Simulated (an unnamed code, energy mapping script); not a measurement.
# CrSe2 monolayer: exchange couplings from total energies, part 2 of 2

Wanted: the magnetic order of CrSe2 monolayer, its couplings and an estimate of its ordering temperature, by PBE+U (3.5 eV).

PBE with U = 3.5 eV on Cr d, ortho-atomic projectors; plane waves, U on orthogonalised atomic orbitals unless named otherwise, collinear spin, no spin–orbit coupling.

So far. Step 8 (Parallel start in cell C (9 atoms)): The run ends ferromagnetic. For each magnetic atom its energy differs from the parallel run of the first cell by 0.00 meV, an error that one common reference would have brought in. Step 9 (Run 6 (uncompensated ++−; cell C, 9 atoms)): The run ends ferrimagnetic, 72.32 meV a magnetic atom above the parallel order of its cell (energies taken at zero occupation width, not the printed F).

### 10. Parallel start in cell D (12 atoms)

input.yaml reads:

```yaml
crystal:
  lattice:
    - [0.0, 6.110789782, 0.0]
    - [-7.056132252, 12.221579564, 0.0]
    - [0.0, 0.0, 17.853596]
  atoms:
    - { symbol: Cr, position: [0.0, 0.0, 0.5], spin: 3.0 }
    - { symbol: Cr, position: [0.0, 0.25, 0.5], spin: 3.0 }
    - { symbol: Cr, position: [0.0, 0.5, 0.5], spin: 3.0 }
    - { symbol: Cr, position: [0.0, 0.75, 0.5], spin: 3.0 }
    - { symbol: Se, position: [0.333333333, 0.0, 0.420083] }
    - { symbol: Se, position: [0.333333333, 0.25, 0.420083] }
    - { symbol: Se, position: [0.333333333, 0.5, 0.420083] }
    - { symbol: Se, position: [0.333333333, 0.75, 0.420083] }
    - { symbol: Se, position: [0.666666667, 0.75, 0.579917] }
    - { symbol: Se, position: [0.666666667, 0.0, 0.579917] }
    - { symbol: Se, position: [0.666666667, 0.25, 0.579917] }
    - { symbol: Se, position: [0.666666667, 0.5, 0.579917] }
magnetization:
  spin_polarized: true
kpoints:
  mp_grid: { grid: [12, 6, 1] }
hamiltonian:
  xc: pbe
  hubbard:
    sites:
      - { species: Cr, l: d, u_eff: 3.5 }
      - { site: 0, l: d, u_eff: 3.5, starting_ns: [{ spin: up, occupation_matrix: cr1_major }, { spin: down, occupation_matrix: cr1_minor }] }
      - { site: 1, l: d, u_eff: 3.5, starting_ns: [{ spin: up, occupation_matrix: cr1_major }, { spin: down, occupation_matrix: cr1_minor }] }
      - { site: 2, l: d, u_eff: 3.5, starting_ns: [{ spin: up, occupation_matrix: cr1_major }, { spin: down, occupation_matrix: cr1_minor }] }
      - { site: 3, l: d, u_eff: 3.5, starting_ns: [{ spin: up, occupation_matrix: cr1_major }, { spin: down, occupation_matrix: cr1_minor }] }
    projectors: ortho-atomic
    occupation_matrices:
      cr1_major:
        matrix:
          - [0.973, 0.0, 0.0, 0.0, 0.0]
          - [0.0, 0.717, 0.0, 0.0, 0.169]
          - [0.0, 0.0, 0.717, 0.169, 0.0]
          - [0.0, 0.0, 0.169, 0.843, 0.0]
          - [0.0, 0.169, 0.0, 0.0, 0.843]
      cr1_minor:
        matrix:
          - [0.064, 0.0, 0.0, 0.0, 0.0]
          - [0.0, 0.205, 0.0, 0.0, -0.099]
          - [0.0, 0.0, 0.205, -0.099, 0.0]
          - [0.0, 0.0, -0.099, 0.137, 0.0]
          - [0.0, -0.099, 0.0, 0.0, 0.137]
scf:
  occupations: { method: fermi_dirac, width: 0.05 }
output:
  eigenvalues: true
```

Launch:

```bash
$ dft run input.yaml --threads 4 --pin off --max-ram 8192MiB --backend cpu --events-out ev --progress --plain --runs-dir out
```

It took 2.3 min on 4 threads of Arm Neoverse V1, shared host; peak memory 5.2 GiB.

The run ends ferromagnetic. For each magnetic atom its energy differs from the parallel run of the first cell by 2.24 meV, an error that one common reference would have brought in.

### 11. Compensated ++−− start in cell D (12 atoms)

This order reverses 4 of the 6 neighbours at 3.53 Å, 2 of the 6 neighbours at 6.11 Å and 4 of the 6 neighbours at 7.06 Å, counted for an average magnetic atom.

input.yaml, as its differences from that of step 10:

```diff
@@ -8,4 +8,4 @@
     - { symbol: Cr, position: [0.0, 0.25, 0.5], spin: 3.0 }
-    - { symbol: Cr, position: [0.0, 0.5, 0.5], spin: 3.0 }
-    - { symbol: Cr, position: [0.0, 0.75, 0.5], spin: 3.0 }
+    - { symbol: Cr, position: [0.0, 0.5, 0.5], spin: -3.0 }
+    - { symbol: Cr, position: [0.0, 0.75, 0.5], spin: -3.0 }
     - { symbol: Se, position: [0.333333333, 0.0, 0.420083] }
@@ -29,4 +29,4 @@
       - { site: 1, l: d, u_eff: 3.5, starting_ns: [{ spin: up, occupation_matrix: cr1_major }, { spin: down, occupation_matrix: cr1_minor }] }
-      - { site: 2, l: d, u_eff: 3.5, starting_ns: [{ spin: up, occupation_matrix: cr1_major }, { spin: down, occupation_matrix: cr1_minor }] }
-      - { site: 3, l: d, u_eff: 3.5, starting_ns: [{ spin: up, occupation_matrix: cr1_major }, { spin: down, occupation_matrix: cr1_minor }] }
+      - { site: 2, l: d, u_eff: 3.5, starting_ns: [{ spin: up, occupation_matrix: cr1_minor }, { spin: down, occupation_matrix: cr1_major }] }
+      - { site: 3, l: d, u_eff: 3.5, starting_ns: [{ spin: up, occupation_matrix: cr1_minor }, { spin: down, occupation_matrix: cr1_major }] }
     projectors: ortho-atomic
```

It took 67 s on 4 threads; peak memory 5 GiB; 4.4 min of CPU time.

The run ends antiferromagnetic, 85.75 meV a magnetic atom above the parallel order of its cell (energies taken at zero occupation width, not the printed F).

### 12. Order 9: uncompensated +++−, cell D of 12 atoms

This order reverses 3 of the 6 neighbours at 3.53 Å, 2 of the 6 neighbours at 6.11 Å and 2 of the 6 neighbours at 7.06 Å, counted for an average magnetic atom.

input.yaml, as its differences from that of step 11:

```diff
@@ -8,3 +8,3 @@
     - { symbol: Cr, position: [0.0, 0.25, 0.5], spin: 3.0 }
-    - { symbol: Cr, position: [0.0, 0.5, 0.5], spin: -3.0 }
+    - { symbol: Cr, position: [0.0, 0.5, 0.5], spin: 3.0 }
     - { symbol: Cr, position: [0.0, 0.75, 0.5], spin: -3.0 }
@@ -29,3 +29,3 @@
       - { site: 1, l: d, u_eff: 3.5, starting_ns: [{ spin: up, occupation_matrix: cr1_major }, { spin: down, occupation_matrix: cr1_minor }] }
-      - { site: 2, l: d, u_eff: 3.5, starting_ns: [{ spin: up, occupation_matrix: cr1_minor }, { spin: down, occupation_matrix: cr1_major }] }
+      - { site: 2, l: d, u_eff: 3.5, starting_ns: [{ spin: up, occupation_matrix: cr1_major }, { spin: down, occupation_matrix: cr1_minor }] }
       - { site: 3, l: d, u_eff: 3.5, starting_ns: [{ spin: up, occupation_matrix: cr1_minor }, { spin: down, occupation_matrix: cr1_major }] }
```

It took 2.6 min on 4 threads; peak memory 5.2 GiB.

The run ends ferrimagnetic, 63.59 meV a magnetic atom above the parallel order of its cell (energies taken at zero occupation width, not the printed F).

### 13. The fit

Each energy difference is a sum of couplings weighted by the pairs that the order reverses. A few near shells are fitted to the differences by least squares. Energies are those extrapolated to zero occupation width, not the free energies F.

The orders side by side; each is measured from the parallel order in the same cell and on the same mesh:

```csv
order,atoms,energy (meV a magnetic atom),moments (μB),moments kept as typed,"opposed neighbours at 3.53, 6.11, 7.06 Å"
parallel in cell A,6,0.00,2.98,yes,"0, 0, 0"
compensated +− in cell A,6,97.23,2.88,yes,"4, 4, 0"
parallel in cell B,9,0.00,2.98,yes,"0, 0, 0"
uncompensated ++− in cell B,9,78.92,2.85 to 2.94,yes,"4, 0, 4"
parallel in cell C,9,0.00,2.98,yes,"0, 0, 0"
uncompensated ++− in cell C,9,72.32,2.90 to 2.95,yes,"2.67, 4, 2.67"
parallel in cell D,12,0.00,2.98,yes,"0, 0, 0"
compensated ++−− in cell D,12,85.75,2.90,yes,"4, 2, 4"
uncompensated +++− in cell D,12,63.59,2.83 to 2.96,yes,"3, 2, 2"
```

Couplings from the energies, with E = −Σ J e·e over ordered pairs:

```csv
pair,distance (Å),neighbours,J (meV)
Cr–Cr,3.53,6,9.59
Cr–Cr,6.11,6,2.44
Cr–Cr,7.06,6,0.0307
```

Adding the shell at 9.33 Å gives 8.5, 2.5, 0.26 and 0.55 meV.

### 14. Results

```
lowest order tried                    : parallel
largest fitted value, Cr–Cr at 3.53 Å : 9.59 meV
```

**Reading.** Of the orders tried, CrSe2 monolayer prefers parallel moments under PBE+U (3.5 eV). The largest fitted coupling is the Cr–Cr pair at 3.53 Å, ferromagnetic at 9.6 meV, across a ligand at about 90°. With 5 differences for 3 couplings the fit misses by 3.8 meV at most, a small part of the spread. In the fitted orders moments change by up to 5.0 % against the parallel run of the same cell, so the mapping is rough. Every order is gapless on its mesh at this level. In a metal exchange reaches farther, and a short model of fixed moments is less apt; where the compound is in fact an insulator, these couplings come from a wrongly metallic state.

[Logs and program files are shortened in this print: banners, set-up blocks, solver, clock and traceback lines can be left out without a mark of their own.]

[Logs are printed without paths, hosts, clocks, repeated set-up lines and the standing remarks that a program may print on its own settings, such as how far it seeks lower states.]

[Hosts, paths, dates, database ids (printed as entryN), source tags and the programs' standing remarks are cut or masked in the printed files.]

[Where a cell is said to come from a database of computed structures, the database is the Materials Project.]
